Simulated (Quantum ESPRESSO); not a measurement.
# Magnetic starts on CoS2 monolayer

Several magnetic starts are tried on CoS2 monolayer.

Program: Quantum ESPRESSO 7.5. Level of theory: PBE with U = 2.62 eV on Co d, ortho-atomic projectors; plane waves, U on orthogonalised atomic orbitals unless named otherwise, collinear spin, no spin–orbit coupling. Results are calculated unless marked as measured.

**1. Set-up**

The cell holds 3 atoms: 1 Co and 2 S. Cell: a = 3.210 Å, b = 3.210 Å, c = 17.539 Å, α = 90.0°, β = 90.0°, γ = 120.0°. It derives from CoS2. one layer cut from the bulk crystal, unrelaxed, 15 A of vacuum. Vacuum lies along c.

The cell comes from a database of computed structures, and need not be the one that the compound takes in experiment.

**2. Probe run**

One run in the crystal's own cell, under PBE with U = 2.62 eV on Co d, ortho-atomic projectors, Quantum ESPRESSO with GBRV potentials, shows which elements keep a moment. Transition or f elements with 0.3 μB or more enter the spin model; moments induced on other atoms do not.

The input, pw.in:

```
&control
  calculation = 'scf'
  prefix = 'pw'
  outdir = './tmp/'
  pseudo_dir = './pseudo/'
  verbosity = 'low'
/
&system
  ibrav = 0
  nat = 3
  ntyp = 2
  ecutwfc = 45
  ecutrho = 360
  nbnd = 25
  occupations = 'smearing'
  smearing = 'fd'
  degauss = 0.00367493
  nspin = 2
  starting_magnetization(1) = 0.1765
/
&electrons
  conv_thr = 7.5e-09
  electron_maxstep = 120
  mixing_beta = 0.3
  mixing_mode = 'plain'
/
ATOMIC_SPECIES
  Co 58.9332 Co.upf
  S 32.0600 S.upf
CELL_PARAMETERS angstrom
  3.20972585 0.00000000 0.00000000
  -1.60486293 2.77970413 0.00000000
  0.00000000 0.00000000 17.53873500
ATOMIC_POSITIONS crystal
  Co 0.00000000 0.00000000 0.50000000
  S 0.33333333 0.66666667 0.57237500
  S 0.66666667 0.33333333 0.42762500
K_POINTS automatic
  9 9 1 0 0 0
HUBBARD {ortho-atomic}
U Co-3d 2.62
```

On the command line:

```
$ OMP_NUM_THREADS=1 mpirun -n 4 pw.x -nk 4 -in pw.in > pw.out
```

The program printed:

```text
Program PWSCF v.7.5 starts
[...]
unit-cell volume          =    1055.9938 (a.u.)^3
     number of atoms/cell      =            3
[...]
number of electrons       =        29.00
     number of Kohn-Sham states=           25
     kinetic-energy cutoff     =      45.0000  Ry
     charge density cutoff     =     360.0000  Ry
     scf convergence threshold =      7.5E-09
[...]
Exchange-correlation=  SLA  PW   PBX  PBC
[...]
Hubbard projectors: ortho-atomic
     Hubbard parameters of DFT+U (Dudarev formulation) in eV:
[...]
atomic species   magnetization
[...]
12 Sym. Ops., with inversion, found
[...]
number of k points=    12  Fermi-Dirac smearing, width (Ry)=  0.0037
[...]
Number of occupied Hubbard levels =    7.0000
     Atomic wfc used for Hubbard projectors are orthogonalized
[...]
iteration #  1     ecut=    45.00 Ry     beta= 0.30
[...]
Number of occupied Hubbard levels =    5.0248
[...]
total energy              =    -344.02697345 Ry
     estimated scf accuracy    <       7.59557279 Ry
     total magnetization       =     3.61 Bohr mag/cell
     absolute magnetization    =     3.62 Bohr mag/cell
     iteration #  2     ecut=    45.00 Ry     beta= 0.30
[...]
total energy              =    -345.64033227 Ry
     estimated scf accuracy    <      12.94024170 Ry
     total magnetization       =     0.26 Bohr mag/cell
     absolute magnetization    =     0.29 Bohr mag/cell
     iteration #  3     ecut=    45.00 Ry     beta= 0.30
[...]
total energy              =    -346.50638540 Ry
     estimated scf accuracy    <       0.18985806 Ry
     total magnetization       =     1.46 Bohr mag/cell
     absolute magnetization    =     1.83 Bohr mag/cell
[...]
total energy              =    -346.60309122 Ry
[...]
iteration # 23     ecut=    45.00 Ry     beta= 0.30
[...]
total energy              =    -346.60309124 Ry
     estimated scf accuracy    <       0.00000001 Ry
     total magnetization       =     0.00 Bohr mag/cell
     absolute magnetization    =     0.00 Bohr mag/cell
     iteration # 24     ecut=    45.00 Ry     beta= 0.30
[...]
Magnetic moment per site  (integrated on atomic sphere of radius R)
     atom   1 (R=0.289)  charge= 15.1233  magn= -0.0000
     atom   2 (R=0.289)  charge=  3.5966  magn=  0.0001
     atom   3 (R=0.289)  charge=  3.5966  magn=  0.0001
     End of self-consistent calculation
     =================== HUBBARD OCCUPATIONS ===================
     ------------------------ ATOM    1 ------------------------
     Tr[ns(  1)] (up, down, total) =   3.87702  3.87704  7.75406
     Atomic magnetic moment for atom   1 =  -0.00001
     SPIN  1
     eigenvalues:
       0.533  0.533  0.928  0.928  0.955
     eigenvectors (columns):
       0.000 -0.000 -0.000  0.000 -1.000
      -0.317 -0.764 -0.538 -0.162 -0.000
[...]
occupation matrix ns (before diag.):
[...]
SPIN  2
     eigenvalues:
[...]
eigenvectors (columns):
[...]
occupation matrix ns (before diag.):
[...]
-0.000  0.000 -0.184  0.803  0.000
      -0.000 -0.184 -0.000  0.000  0.803
     Number of occupied Hubbard levels =    7.7541
 ------ SPIN UP ------------
          k = 0.0000 0.0000 0.0000 (  5459 PWs)   bands (ev):
   -95.8297 -59.1455 -59.1455 -59.1217 -16.0693 -14.1739  -6.7429  -4.9425
    -4.9425  -3.3732  -3.3732  -2.5822  -2.4721  -0.8867  -0.8867   1.4729
     1.4729   3.8407   4.1980   4.8670   5.5882   6.5201   7.3874   8.0279
     8.0279
          k = 0.0000 0.1283 0.0000 (  5417 PWs)   bands (ev):
[...]
8.5940
          k = 0.0000 0.2566 0.0000 (  5411 PWs)   bands (ev):
[...]
8.8034
[...]
------ SPIN DOWN ----------
[...]
k = 0.2222 0.5132 0.0000 (  5353 PWs)   bands (ev):
[...]
9.3918
          k = 0.3333 0.5774 0.0000 (  5376 PWs)   bands (ev):
[...]
-6.4298  -4.5569  -4.0209  -4.0209  -3.1674  -2.2962  -2.2962   0.3334
     0.3334   5.7873   7.3067   7.3067   8.5653   9.5511   9.5511   9.7589
    10.6427
     the Fermi energy is    -1.7252 ev
!    total energy              =    -346.60309125 Ry
     estimated scf accuracy    <          2.9E-09 Ry
     smearing contrib. (-TS)   =      -0.00133103 Ry
     internal energy E=F+TS    =    -346.60176021 Ry
     The total energy is F=E-TS. E is the sum of the following terms:
     one-electron contribution =   -1433.36552836 Ry
     hartree contribution      =     718.40270161 Ry
     xc contribution           =     -49.51757428 Ry
     ewald contribution        =     417.74882505 Ry
     Hubbard energy            =       0.12981577 Ry
     total magnetization       =     0.00 Bohr mag/cell
     absolute magnetization    =     0.00 Bohr mag/cell
     convergence has been achieved in  24 iterations
=------------------------------------------------------------------------------=
   JOB DONE.
=------------------------------------------------------------------------------=
```

Wall time 49 s (4 MPI ranks of Arm Neoverse V1, shared host); peak memory 0.91 GiB.

No atom keeps a moment above 0.05 μB.

The run ends non-magnetic; no element reaches 0.3 μB.

**3. Parallel start**

The parallel start is run again with a narrower occupation width, which is kinder to small moments.

pw.in: that of step 2 with these lines changed.

```diff
@@ -16,3 +16,3 @@
   smearing = 'fd'
-  degauss = 0.00367493
+  degauss = 0.00293995
   nspin = 2
```

The program printed:

```text
[banner, memory and clock lines left out]
Program PWSCF v.7.5 starts
[...]
unit-cell volume          =    1055.9938 (a.u.)^3
     number of atoms/cell      =            3
[...]
number of electrons       =        29.00
     number of Kohn-Sham states=           25
     kinetic-energy cutoff     =      45.0000  Ry
     charge density cutoff     =     360.0000  Ry
     scf convergence threshold =      7.5E-09
[...]
Exchange-correlation=  SLA  PW   PBX  PBC
[...]
Hubbard projectors: ortho-atomic
     Hubbard parameters of DFT+U (Dudarev formulation) in eV:
[...]
atomic species   magnetization
[...]
12 Sym. Ops., with inversion, found
[...]
number of k points=    12  Fermi-Dirac smearing, width (Ry)=  0.0029
[...]
Number of occupied Hubbard levels =    7.0000
     Atomic wfc used for Hubbard projectors are orthogonalized
[...]
iteration #  1     ecut=    45.00 Ry     beta= 0.30
[...]
Number of occupied Hubbard levels =    5.0250
[...]
total energy              =    -344.02861744 Ry
     estimated scf accuracy    <       7.59164858 Ry
     total magnetization       =     3.62 Bohr mag/cell
     absolute magnetization    =     3.63 Bohr mag/cell
     iteration #  2     ecut=    45.00 Ry     beta= 0.30
[...]
total energy              =    -345.63978679 Ry
     estimated scf accuracy    <      12.93568421 Ry
     total magnetization       =     0.26 Bohr mag/cell
     absolute magnetization    =     0.29 Bohr mag/cell
     iteration #  3     ecut=    45.00 Ry     beta= 0.30
[...]
total energy              =    -346.50599711 Ry
     estimated scf accuracy    <       0.18675345 Ry
     total magnetization       =     1.48 Bohr mag/cell
     absolute magnetization    =     1.84 Bohr mag/cell
[...]
total energy              =    -346.60285010 Ry
[...]
iteration # 26     ecut=    45.00 Ry     beta= 0.30
[...]
total energy              =    -346.60285013 Ry
     estimated scf accuracy    <          8.0E-09 Ry
     total magnetization       =     0.00 Bohr mag/cell
     absolute magnetization    =     0.00 Bohr mag/cell
     iteration # 27     ecut=    45.00 Ry     beta= 0.30
[...]
Magnetic moment per site  (integrated on atomic sphere of radius R)
     atom   1 (R=0.289)  charge= 15.1235  magn= -0.0000
     atom   2 (R=0.289)  charge=  3.5965  magn= -0.0000
     atom   3 (R=0.289)  charge=  3.5965  magn= -0.0000
     End of self-consistent calculation
     =================== HUBBARD OCCUPATIONS ===================
     ------------------------ ATOM    1 ------------------------
     Tr[ns(  1)] (up, down, total) =   3.87719  3.87720  7.75439
     Atomic magnetic moment for atom   1 =  -0.00001
     SPIN  1
     eigenvalues:
       0.533  0.533  0.928  0.928  0.955
     eigenvectors (columns):
       0.000 -0.000 -0.000  0.000 -1.000
      -0.317 -0.764 -0.539 -0.162 -0.000
[...]
occupation matrix ns (before diag.):
[...]
SPIN  2
     eigenvalues:
[...]
eigenvectors (columns):
[...]
occupation matrix ns (before diag.):
[...]
-0.000  0.000 -0.184  0.803  0.000
      -0.000 -0.184 -0.000  0.000  0.803
     Number of occupied Hubbard levels =    7.7544
 ------ SPIN UP ------------
          k = 0.0000 0.0000 0.0000 (  5459 PWs)   bands (ev):
   -95.8282 -59.1449 -59.1449 -59.1186 -16.0699 -14.1745  -6.7431  -4.9422
    -4.9422  -3.3722  -3.3722  -2.5816  -2.4723  -0.8875  -0.8875   1.4730
     1.4730   3.8409   4.1981   4.8671   5.5879   6.5201   7.3873   8.0274
     8.0274
          k = 0.0000 0.1283 0.0000 (  5417 PWs)   bands (ev):
[...]
8.5935
          k = 0.0000 0.2566 0.0000 (  5411 PWs)   bands (ev):
[...]
8.8033
[...]
------ SPIN DOWN ----------
[...]
k = 0.2222 0.5132 0.0000 (  5353 PWs)   bands (ev):
[...]
9.3916
          k = 0.3333 0.5774 0.0000 (  5376 PWs)   bands (ev):
[...]
-6.4304  -4.5578  -4.0206  -4.0206  -3.1673  -2.2962  -2.2962   0.3343
     0.3343   5.7869   7.3064   7.3064   8.5649   9.5507   9.5507   9.7583
    10.6424
     the Fermi energy is    -1.7242 ev
!    total energy              =    -346.60285014 Ry
     estimated scf accuracy    <          2.7E-09 Ry
     smearing contrib. (-TS)   =      -0.00086395 Ry
     internal energy E=F+TS    =    -346.60198619 Ry
     The total energy is F=E-TS. E is the sum of the following terms:
     one-electron contribution =   -1433.36706165 Ry
     hartree contribution      =     718.40431221 Ry
     xc contribution           =     -49.51775402 Ry
     ewald contribution        =     417.74882505 Ry
     Hubbard energy            =       0.12969223 Ry
     total magnetization       =    -0.00 Bohr mag/cell
     absolute magnetization    =     0.00 Bohr mag/cell
     convergence has been achieved in  27 iterations
```

It took 56 s on 4 MPI ranks; peak memory 0.91 GiB; 3.7 min of CPU time.

No atom keeps a moment above 0.05 μB.

The run ends non-magnetic.

**4. Compensated q=(0,1/2,0) +− start**

Some crystals lose a parallel moment but keep an opposed one, so this pattern is tried.

The input, pw.in:

```
&control
  calculation = 'scf'
  prefix = 'pw'
  outdir = './tmp/'
  pseudo_dir = './pseudo/'
  verbosity = 'low'
/
&system
  ibrav = 0
  nat = 6
  ntyp = 3
  ecutwfc = 45
  ecutrho = 360
  nbnd = 41
  occupations = 'smearing'
  smearing = 'fd'
  degauss = 0.00293995
  nspin = 2
  starting_magnetization(1) = 0.1765
  starting_magnetization(2) = -0.1765
/
&electrons
  conv_thr = 1.5e-08
  electron_maxstep = 120
  mixing_beta = 0.3
  mixing_mode = 'plain'
/
ATOMIC_SPECIES
  Co1 58.9332 Co.upf
  Co2 58.9332 Co.upf
  S 32.0600 S.upf
CELL_PARAMETERS angstrom
  3.20972585 0.00000000 0.00000000
  -3.20972585 5.55940826 0.00000000
  0.00000000 0.00000000 17.53873500
ATOMIC_POSITIONS crystal
  Co1 0.00000000 0.00000000 0.50000000
  Co2 0.00000000 0.50000000 0.50000000
  S 0.33333333 0.33333333 0.57237500
  S 0.33333333 0.83333333 0.57237500
  S 0.66666667 0.16666667 0.42762500
  S 0.66666667 0.66666667 0.42762500
K_POINTS automatic
  10 5 1 0 0 0
HUBBARD {ortho-atomic}
U Co1-3d 2.62
U Co2-3d 2.62
```

The program printed:

```text
[banner, memory and clock lines left out]
Program PWSCF v.7.5 starts
[...]
unit-cell volume          =    2111.9877 (a.u.)^3
     number of atoms/cell      =            6
[...]
number of electrons       =        58.00
     number of Kohn-Sham states=           41
     kinetic-energy cutoff     =      45.0000  Ry
     charge density cutoff     =     360.0000  Ry
[...]
The total energy is F=E-TS. E is the sum of the following terms:
     one-electron contribution =   -2866.73939871 Ry
     hartree contribution      =    1436.81377016 Ry
     xc contribution           =     -99.03538420 Ry
     ewald contribution        =     835.49765009 Ry
     Hubbard energy            =       0.25971556 Ry
     total magnetization       =    -0.00 Bohr mag/cell
     absolute magnetization    =     0.00 Bohr mag/cell
     convergence has been achieved in  27 iterations
[key lines of the parts left out:]
!    total energy              =    -693.20539945 Ry
the Fermi energy is    -1.7239 ev
```

The job ended after 4.9 min (4 MPI ranks; peak memory 1.9 GiB).

No atom keeps a moment above 0.05 μB.

The run ends non-magnetic.

**5. Summary of results**

```yaml
start_parallel: non-magnetic
start_compensated_q_0_1_over_2_0: non-magnetic
```

CoS2 monolayer keeps no moment at this level from any start that finished.

[Logs and program files are shortened in this print: banners, set-up blocks, solver, clock and traceback lines can be left out without a mark of their own.]

[Logs are printed without paths, hosts, clocks, repeated set-up lines and the standing remarks that a program may print on its own settings, such as how far it seeks lower states.]

[Hosts, paths, dates, database ids (printed as entryN), source tags and the programs' standing remarks are cut or masked in the printed files.]

[Where a cell is said to come from a database of computed structures, the database is the Materials Project.]
